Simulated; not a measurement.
**Bands by layer and vacuum level of monolayer H-MoS2**

How far below the vacuum do the levels of monolayer H-MoS2 lie, and where along the normal do they sit?

What experiments report for this system:
- Band energy, valence band maximum at K above that at Gamma: 0.16 eV (scanning tunnelling spectroscopy; monolayer grown on HOPG; 77 K; Difference of STS thresholds assigned to K and Gamma; monolayer on graphite). “Determination of band alignment in the single-layer MoS2/WSe2 heterojunction”, 2015, pmc:4518320.
- Spin–orbit splitting, valence band splitting at K: 144 meV (ARPES, EDC fit, hv=31 eV; MBE-grown epitaxial monolayer islands on graphene/Ir(111); 20 K; From a fit to the energy distribution curve at K; supported on graphene/Ir(111)). “Narrow photoluminescence peak of epitaxial MoS2 on graphene/Ir(111)”, 2018, arxiv:1809.01886.
- Band energy, valence band maximum at Gamma relative to Fermi level, monolayer: -1.68 eV (ARPES; CVD monolayer flake transferred onto epitaxial graphene on SiC; 300 K; Referenced to the Fermi level, so depends on doping and band alignment with the graphene/SiC substrate). “Large area molybdenum disulphide- epitaxial graphene vertical Van der Waals heterostructures”, 2016, pmc:4894673.

Calculated with an electronic-structure code; DFT, r2SCAN, plane-wave PAW, default files, scalar-relativistic, in the first sound run; inputs show where later runs differ.

Most raw output is cut from this account.

## (1) Set-up

The structure is trigonal, space group P-3m1 (No. 164). Conventional cell: a = 3.184 Å, b = 3.184 Å, c = 34.479 Å, α = 90.00°, β = 90.00°, γ = 120.00°. Nearest to Mo lie 6 S at 2.41 Å. S has 3 Mo at 2.41 Å nearest. Nearest to S lie 3 Mo at 2.41 Å. Nearest to S lie 3 Mo at 2.41 Å. Farther neighbours and most contacts between anions are not listed.

Structure file:

```cif
data_structure
_symmetry_space_group_name_H-M 'P-3m1'
_symmetry_Int_Tables_number 164
_cell_length_a 3.1837
_cell_length_b 3.1837
_cell_length_c 34.4792
_cell_angle_alpha 90.000
_cell_angle_beta 90.000
_cell_angle_gamma 120.000
_cell_volume 302.66
loop_
_atom_site_label
_atom_site_type_symbol
_atom_site_symmetry_multiplicity
_atom_site_Wyckoff_symbol
_atom_site_fract_x
_atom_site_fract_y
_atom_site_fract_z
_atom_site_occupancy
Mo1 Mo 2 d 0.33333 0.66667 0.09356 1
Mo2 Mo 2 d 0.33333 0.66667 0.72090 1
S1 S 2 d 0.66667 0.33333 0.04855 1
S2 S 2 d 0.66667 0.33333 0.67591 1
S3 S 2 d 0.33333 0.66667 0.23409 1
S4 S 2 d 0.33333 0.66667 0.86143 1
```

## (2) The crystal that the slab is cut from

The crystal itself, as given and without relaxation, is the reference for what the surface changes.

input.yaml reads:

```yaml
crystal:
  lattice:
    - [3.1837189491, 0.0, 0.0]
    - [-1.5918594745, 2.7571814884, 0.0]
    - [0.0, 0.0, 34.47923848]
  atoms:
    - { symbol: Mo, position: [0.3333333333, 0.6666666667, 0.09355563] }
    - { symbol: Mo, position: [0.3333333333, 0.6666666667, 0.72090303] }
    - { symbol: Mo, position: [0.6666666667, 0.3333333333, 0.27909697] }
    - { symbol: Mo, position: [0.6666666667, 0.3333333333, 0.90644437] }
    - { symbol: S, position: [0.6666666667, 0.3333333333, 0.0485463] }
    - { symbol: S, position: [0.6666666667, 0.3333333333, 0.67591175] }
    - { symbol: S, position: [0.3333333333, 0.6666666667, 0.23408966] }
    - { symbol: S, position: [0.3333333333, 0.6666666667, 0.86143131] }
    - { symbol: S, position: [0.6666666667, 0.3333333333, 0.13856869] }
    - { symbol: S, position: [0.6666666667, 0.3333333333, 0.76591034] }
    - { symbol: S, position: [0.3333333333, 0.6666666667, 0.32408825] }
    - { symbol: S, position: [0.3333333333, 0.6666666667, 0.9514537] }
kpoints:
  mp_grid: { grid: [12, 12, 1] }
scf:
  occupations: { method: fermi_dirac, width: 0.02 }
  n_extra_bands: 12
hamiltonian:
  xc: r2scan
  pseudopotentials: { kind: paw }
output:
  forces: true
  stress: true
  efg: { contact_densities: true }
  dos:
    projected: true
    de: 0.05
    e_range: [-30, 12]
    nscf_kmesh: { grid: [18, 18, 2] }
```

On the command line:

```console
$ dft run input.yaml --threads 2 --pin off --max-ram 4096MiB --backend cpu --events-out ev --progress --plain --runs-dir out
```

The job ended after 80 s (2 threads of Arm Neoverse V2, shared host; peak memory 1.5 GiB).

This step gave:

```
free energy                                    : -27128.6053 eV
Fermi energy                                   : 6.464 eV
symmetry operations                            : 12
pressure                                       : 0.1338 GPa
gap on the k-mesh                              : 1.182 eV
zero of energy                                 : valence-band maximum
share of occupied states in no projected shell : 0.0108 of the occupied states in the window
```

The DOS has structure finer than the step of the table below, so its rows give means over 0.5 eV, whole bins alone (the curve runs from -16.9 to 2.00 eV). Peaks (eV: height): total -13.20: 24.4, -4.50: 19.0, -3.90: 21.1, 1.80: 24.6; S 3p -6.00: 10.2, -4.50: 11.7, -3.90: 12.5, -2.50: 12.4; Mo 4d -6.00: 5.91, -3.90: 7.96, -1.40: 10.5, 1.80: 18.1; S 3s -13.20: 19.6; Mo 5p* -4.50: 0.385, -2.50: 0.320, -1.20: 0.317, 1.80: 0.461.

* holds the states left over by the projection beside any projected weight of its own. DOS against E, zero at the valence-band maximum; means over each step; values in states/eV/cell:

```
E (eV)   total     S 3p    Mo 4d     S 3s   Mo 5p*    Mo 5s
 -16.0       0        0        0        0        0        0
 -15.5   0.363  0.00602   9.7e-4    0.202   5.1e-4    0.153
 -15.0    2.03   0.0564   0.0186     1.20   0.0102    0.747
 -14.5    2.47    0.100   0.0631     1.62   0.0242    0.660
 -14.0    5.22    0.186    0.259     4.15   0.0678    0.541
 -13.5    15.0    0.396     1.79     12.3    0.159    0.360
 -13.0    6.90   0.0758     1.25     5.52   0.0304   0.0152
 -12.5       0        0        0        0        0        0
 -12.0       0        0        0        0        0        0
 -11.5       0        0        0        0        0        0
 -11.0       0        0        0        0        0        0
 -10.5       0        0        0        0        0        0
 -10.0       0        0        0        0        0        0
  -9.5       0        0        0        0        0        0
  -9.0       0        0        0        0        0        0
  -8.5       0        0        0        0        0        0
  -8.0       0        0        0        0        0        0
  -7.5       0        0        0        0        0        0
  -7.0  0.0129  0.00775  0.00384   6.7e-4   1.6e-4   4.9e-4
  -6.5    3.67     2.38    0.885    0.120   0.0608    0.223
  -6.0    12.5     7.51     4.15    0.213    0.203    0.401
  -5.5    7.45     4.87     2.18    0.185    0.117    0.104
  -5.0    5.20     3.36     1.43    0.252   0.0879   0.0735
  -4.5    13.5     8.24     3.47    0.994    0.268    0.491
  -4.0    12.6     7.74     4.29    0.300    0.191   0.0905
  -3.5    8.49     5.14     3.05    0.116    0.155   0.0271
  -3.0    7.05     4.05     2.75   0.0681    0.153   0.0244
  -2.5    13.5     9.49     3.37    0.374    0.261   0.0363
  -2.0    9.13     7.61     1.12    0.172    0.209   0.0164
  -1.5    8.93     4.10     4.40    0.134    0.190   0.0960
  -1.0    8.04     2.32     5.39   0.0903    0.184   0.0589
  -0.5    1.74    0.528     1.15   0.0377   0.0269  0.00516
   0.0   0.217   0.0795    0.126  0.00797  0.00307   6.2e-4
   0.5       0        0        0        0        0        0
   1.0   0.164   0.0268    0.126   3.8e-4  0.00309  0.00716
   1.5    7.70     2.17     5.13   0.0833    0.229   0.0940
```

Maxima picked by a test of local sharpness, so broad peaks and shoulders can be missing; peaks within 0.45 eV of a curve's cut are left out. Valence peaks, by row:

```
photon energy (eV)  binding energy (eV)  height (% of the maximum within 13 eV)  main shell  its share (%)
                60                13.28                                     136        S 3s          81.67
                60                5.978                                   79.47        S 3p           49.3
                60                4.528                                   90.03        S 3p          52.02
                60                3.878                                     100        S 3p          48.75
                60                3.078                                   44.99       Mo 4d          53.93
                60                2.528                                   82.93        S 3p          59.74
                60                1.328                                   87.81       Mo 4d          73.73
               100                13.28                                   147.3        S 3s           97.6
               100                5.978                                   76.18        S 3p          95.63
               100                4.528                                     100        S 3p           87.1
               100                3.878                                   94.83        S 3p          95.62
               100                3.078                                   38.59        S 3p          97.09
               100                2.478                                   99.96        S 3p          95.16
               100                2.028                                   72.82        S 3p          97.05
               100                1.378                                   43.02        S 3p          92.82
              1487                13.28                                   273.7        S 3s          88.58
              1487                5.978                                   78.93       Mo 4d          61.49
              1487                4.528                                   94.65       Mo 4d          45.19
              1487                3.878                                   98.88       Mo 4d          62.49
              1487                3.128                                   45.11       Mo 4d           68.6
              1487                2.528                                   77.27       Mo 4d          49.47
              1487                1.328                                     100       Mo 4d           82.3
              5415                13.28                                   490.2        S 3s          96.51
              5415                5.978                                   47.56       Mo 4d          48.84
              5415                4.528                                   80.47        S 3s          47.69
              5415                3.878                                   55.78       Mo 4d          53.01
              5415                2.528                                   47.37       Mo 4d          38.62
              5415                1.328                                   54.33       Mo 4d           72.5
```

The spectra weight each projected shell by its atomic cross section (Dirac–Hartree–Slater) and angular factor, for linear light with the analyser at 0° from the polarisation. Broadening, on top of any smearing of the DOS itself: a Gaussian of 0.15 eV and a Lorentzian of 0.1 eV plus 0 times the binding energy (full widths), Fermi edge at 20 K. Curves are cut 10 eV under the photon energy, above any shell that the free atom's threshold puts out of reach, or at the lower edge of the window: 16.9 eV at 60 eV, 16.9 eV at 100 eV, 16.9 eV at 1486.7 eV and 16.9 eV at 5414.7 eV. Dipole terms alone, which is rough above 3 keV; no background, satellites or final-state effects.

How the area divides among the shells (%):

```
shell  60 eV  100 eV  1486.7 eV  5414.7 eV
Mo 5s    0.4     0.6        1.3        4.3
Mo 4d   38.5     0.6       38.5       16.3
 S 3s   24.2    30.9       41.5       71.7
 S 3p   36.9    67.9       18.5        7.3
```

## (3) Relaxation

System of this step: MoS2. The cell holds 3 atoms: 2 S and 1 Mo. Its edges and angles: a = 3.184 Å, b = 3.184 Å, c = 18.104 Å, α = 90.0°, β = 90.0°, γ = 120.0°. It derives from MoS2. How the cell was made: sheets cut from a layered crystal; 1 sheet. Regions: L1, 1 atom (1 S); L2, 1 atom (1 Mo); L3, 1 atom (1 S). Vacuum lies along c.

The cut or typed positions aren't at rest, and spectra shift with geometry, so the relaxation comes first. A dispersion term is on.

input.yaml reads:

```yaml
crystal:
  lattice:
    - [3.183718949, 0.0, 0.0]
    - [-1.591859475, 2.757181488, 0.0]
    - [0.0, 0.0, 18.1039034533]
  atoms:
    - { symbol: S, position: [0.666666667, 0.333333333, 0.585724702] }
    - { symbol: Mo, position: [0.333333333, 0.666666667, 0.499996448] }
    - { symbol: S, position: [0.666666667, 0.333333333, 0.414275298] }
kpoints:
  mp_grid: { grid: [12, 12, 1] }
scf:
  occupations: { method: fermi_dirac, width: 0.02 }
  n_extra_bands: 8
hamiltonian:
  xc: r2scan
  pseudopotentials: { kind: paw }
  dispersion: d3bj
output:
  forces: true
  write_potential: true
  volumetric_format: []
relax:
  f_tol: 0.03
  max_steps: 45
```

The job ended after 16 s (2 threads; peak memory 0.69 GiB; 31 s of CPU time).

Hardly anything moved in the relaxation; the energy changed by under 0.2 meV an atom.

Numbers from this step:

- free energy: -6782.5024 eV
- Fermi energy: 0.2105 eV
- gap on the k-mesh: 1.673 eV
- ionisation potential, upper face: 6.104 eV
- upper vacuum level less the lowest empty level (Kohn–Sham affinity): 4.432 eV
- ionisation potential, lower face: 6.104 eV

## (4) Bands by layer

The main run: bands along the zone's path, the projected DOS and the planar potential.

input.yaml reads:

```yaml
crystal:
  lattice:
    - [3.1837189488, 3.0e-10, 0.0]
    - [-1.5918594747, 2.757181488, 0.0]
    - [0.0, 0.0, 18.1039034533]
  atoms:
    - { symbol: S, position: [0.6666666667, 0.3333333333, 0.585724702] }
    - { symbol: Mo, position: [0.3333333333, 0.6666666667, 0.5] }
    - { symbol: S, position: [0.6666666667, 0.3333333333, 0.414275298] }
kpoints:
  mp_grid: { grid: [12, 12, 1] }
scf:
  occupations: { method: fermi_dirac, width: 0.02 }
  n_extra_bands: 8
hamiltonian:
  xc: r2scan
  pseudopotentials: { kind: paw }
output:
  forces: true
  write_potential: true
  volumetric_format: []
  efg: { contact_densities: true }
  dos:
    projected: true
    de: 0.05
    e_range: [-30, 12]
    method: { smearing: { sigma: 0.12, scheme: gaussian } }
  eigenstates:
    kpoints:
      - [0.33333333, 0.33333333, 0.0]
      - [0.31666667, 0.31666667, 0.0]
      - [0.3, 0.3, 0.0]
      - [0.28333333, 0.28333333, 0.0]
      - [0.26666667, 0.26666667, 0.0]
      - [0.25, 0.25, 0.0]
      # [... 40 more points ...]
      - [0.36666667, 0.26666667, 0.0]
      - [0.35, 0.3, 0.0]
    e_range: [-8.0, 6.0]
    unfold:
      supercell_matrix: [[1, 0, 0], [0, 1, 0], [0, 0, 1]]
      layers:
        axis: 3
        edges: [0.193328, 0.435706, 0.457136, 0.542864, 0.564294, 0.806672]
```

Run time: 21 s. Hardware: 2 threads; peak memory 0.67 GiB.

Numbers from this step:

```
free energy                                                         : -6782.1208 eV
Fermi energy                                                        : 0.2106 eV
share of occupied states in no projected shell                      : 0.011 of the occupied states in the window
upper vacuum level less the lowest empty level (Kohn–Sham affinity) : 4.431 eV
```

A(k,E), total over k along the path and E. Zero: valence-band maximum.

Values in eV⁻¹, 12 rows by 16 columns, each cell a mean:
```
1.56 1.31 0.74 0.47 0.95 1.17 1.45 1.25 1.14 1.15 1.09 0.78 0.60 0.81 1.56 1.57
0.44 1.07 1.76 1.91 2.33 2.61 2.40 2.57 2.52 2.04 1.55 1.50 1.48 1.39 0.70 0.43
0.89 0.65 0.59 0.83 0.54 0.29 0.24 0.25 0.36 0.52 0.53 0.47 0.41 0.41 0.71 0.89
0.22 0.13 0.13 0.15 0.16 0.20 0.22 0.21 0.17 0.14 0.12 0.12 0.12 0.12 0.15 0.22
0.87 0.60 0.26 0.30 0.73 0.94 0.92 0.93 0.88 0.40 0.20 0.24 0.37 0.57 0.78 0.87
0.21 0.57 1.29 1.63 1.27 0.98 0.66 0.85 1.06 1.32 1.31 1.58 1.55 0.81 0.35 0.21
0.75 0.93 0.86 1.00 0.91 1.44 2.38 1.88 1.28 1.42 1.61 1.23 1.09 1.56 1.01 0.74
1.19 1.01 1.02 0.82 1.81 2.20 1.90 2.11 1.88 1.19 0.94 0.62 0.49 0.57 1.32 1.23
1.65 1.96 1.76 2.03 1.38 0.62 0.30 0.40 1.07 1.59 1.16 1.10 1.09 1.14 1.30 1.58
1.31 0.66 1.14 0.82 0.38 0.16 0.12 0.14 0.24 0.60 1.18 1.38 1.35 1.10 0.77 1.34
1.17 1.51 0.97 0.75 0.81 0.81 0.68 0.75 0.84 0.80 0.90 0.89 0.83 1.21 1.62 1.18
0.20 0.15 0.11 0.09 0.10 0.19 0.32 0.25 0.12 0.09 0.13 0.35 0.59 0.41 0.20 0.20
```
Columns: k along the path (Å⁻¹) from 0 to 3.11; rows upwards: E (eV) from -6.87 to 3.95.

A(k,E), top over k along the path and E. Zero: valence-band maximum.

Ten even steps from '0' (0.01 eV⁻¹) to '9' (0.93 eV⁻¹), each cell a mean:
```
111000013111111123222111113211
333221101468986522210000001333
000112345899899964211111100000
000122344321111344432100000000
000001110000000000000000000000
000000000000000000000000000000
000000000000000000000000000000
000000000011111000000000000000
110000001222122220000000011111
000111233210001122211223211000
000124543332123444334444310000
012432111125753212576433452100
343113322334343333212233355443
321232124443334423211000013323
556532344321112332122222223765
456665543100000134311122222344
542235421000000002564333333345
421132100000000000124433221124
345532222100000012211233444443
333211001222122211123221235433
000000000001110000000133321000
000000000000000000000000000000
```
Columns: k along the path (Å⁻¹) from 0 to 3.11; rows upwards: E (eV) from -6.87 to 3.95.

A(k,E), middle over k along the path and E. Zero: valence-band maximum.

Values in eV⁻¹, 12 rows by 16 columns, each cell a mean:
```
0.92 0.77 0.41 0.24 0.40 0.44 0.50 0.45 0.46 0.52 0.54 0.40 0.34 0.47 0.93 0.93
0.25 0.71 1.13 1.05 1.08 1.02 0.86 0.96 1.07 1.00 0.91 1.06 1.16 1.08 0.49 0.25
0.65 0.44 0.34 0.43 0.24 0.11 0.09 0.09 0.15 0.25 0.32 0.34 0.32 0.31 0.53 0.65
0.15 0.08 0.07 0.07 0.07 0.08 0.09 0.08 0.07 0.06 0.06 0.07 0.07 0.07 0.09 0.15
0.64 0.41 0.14 0.13 0.32 0.39 0.38 0.39 0.37 0.18 0.09 0.11 0.17 0.32 0.53 0.64
0.12 0.33 0.60 0.59 0.33 0.26 0.24 0.26 0.26 0.46 0.61 0.64 0.54 0.34 0.19 0.11
0.21 0.21 0.21 0.34 0.38 0.56 0.84 0.69 0.51 0.53 0.47 0.31 0.26 0.34 0.24 0.21
0.21 0.23 0.28 0.28 0.72 1.07 1.09 1.12 0.83 0.46 0.34 0.21 0.16 0.16 0.28 0.22
0.48 0.52 0.54 0.68 0.59 0.33 0.17 0.22 0.51 0.56 0.38 0.40 0.41 0.39 0.38 0.46
0.28 0.18 0.34 0.31 0.17 0.08 0.06 0.07 0.11 0.24 0.34 0.37 0.41 0.36 0.25 0.29
0.30 0.40 0.33 0.32 0.38 0.38 0.33 0.36 0.40 0.36 0.35 0.25 0.18 0.27 0.38 0.30
0.05 0.04 0.04 0.03 0.04 0.09 0.15 0.12 0.06 0.04 0.05 0.10 0.14 0.10 0.05 0.05
```
Columns: k along the path (Å⁻¹) from 0 to 3.11; rows upwards: E (eV) from -6.87 to 3.95.

(Part 1 of 3 ends here.)

[Logs are printed without paths, hosts, clocks, repeated set-up lines and the standing remarks that a program may print on its own settings, such as how far it seeks lower states.]

[Hosts, paths, dates, database ids (printed as entryN), source tags and the programs' standing remarks are cut or masked in the printed files.]

[Maps of the electrostatic potential energy from the program leave out the sawtooth potential of an applied field or a dipole correction, so their vacuum need not be flat; work functions include it.]
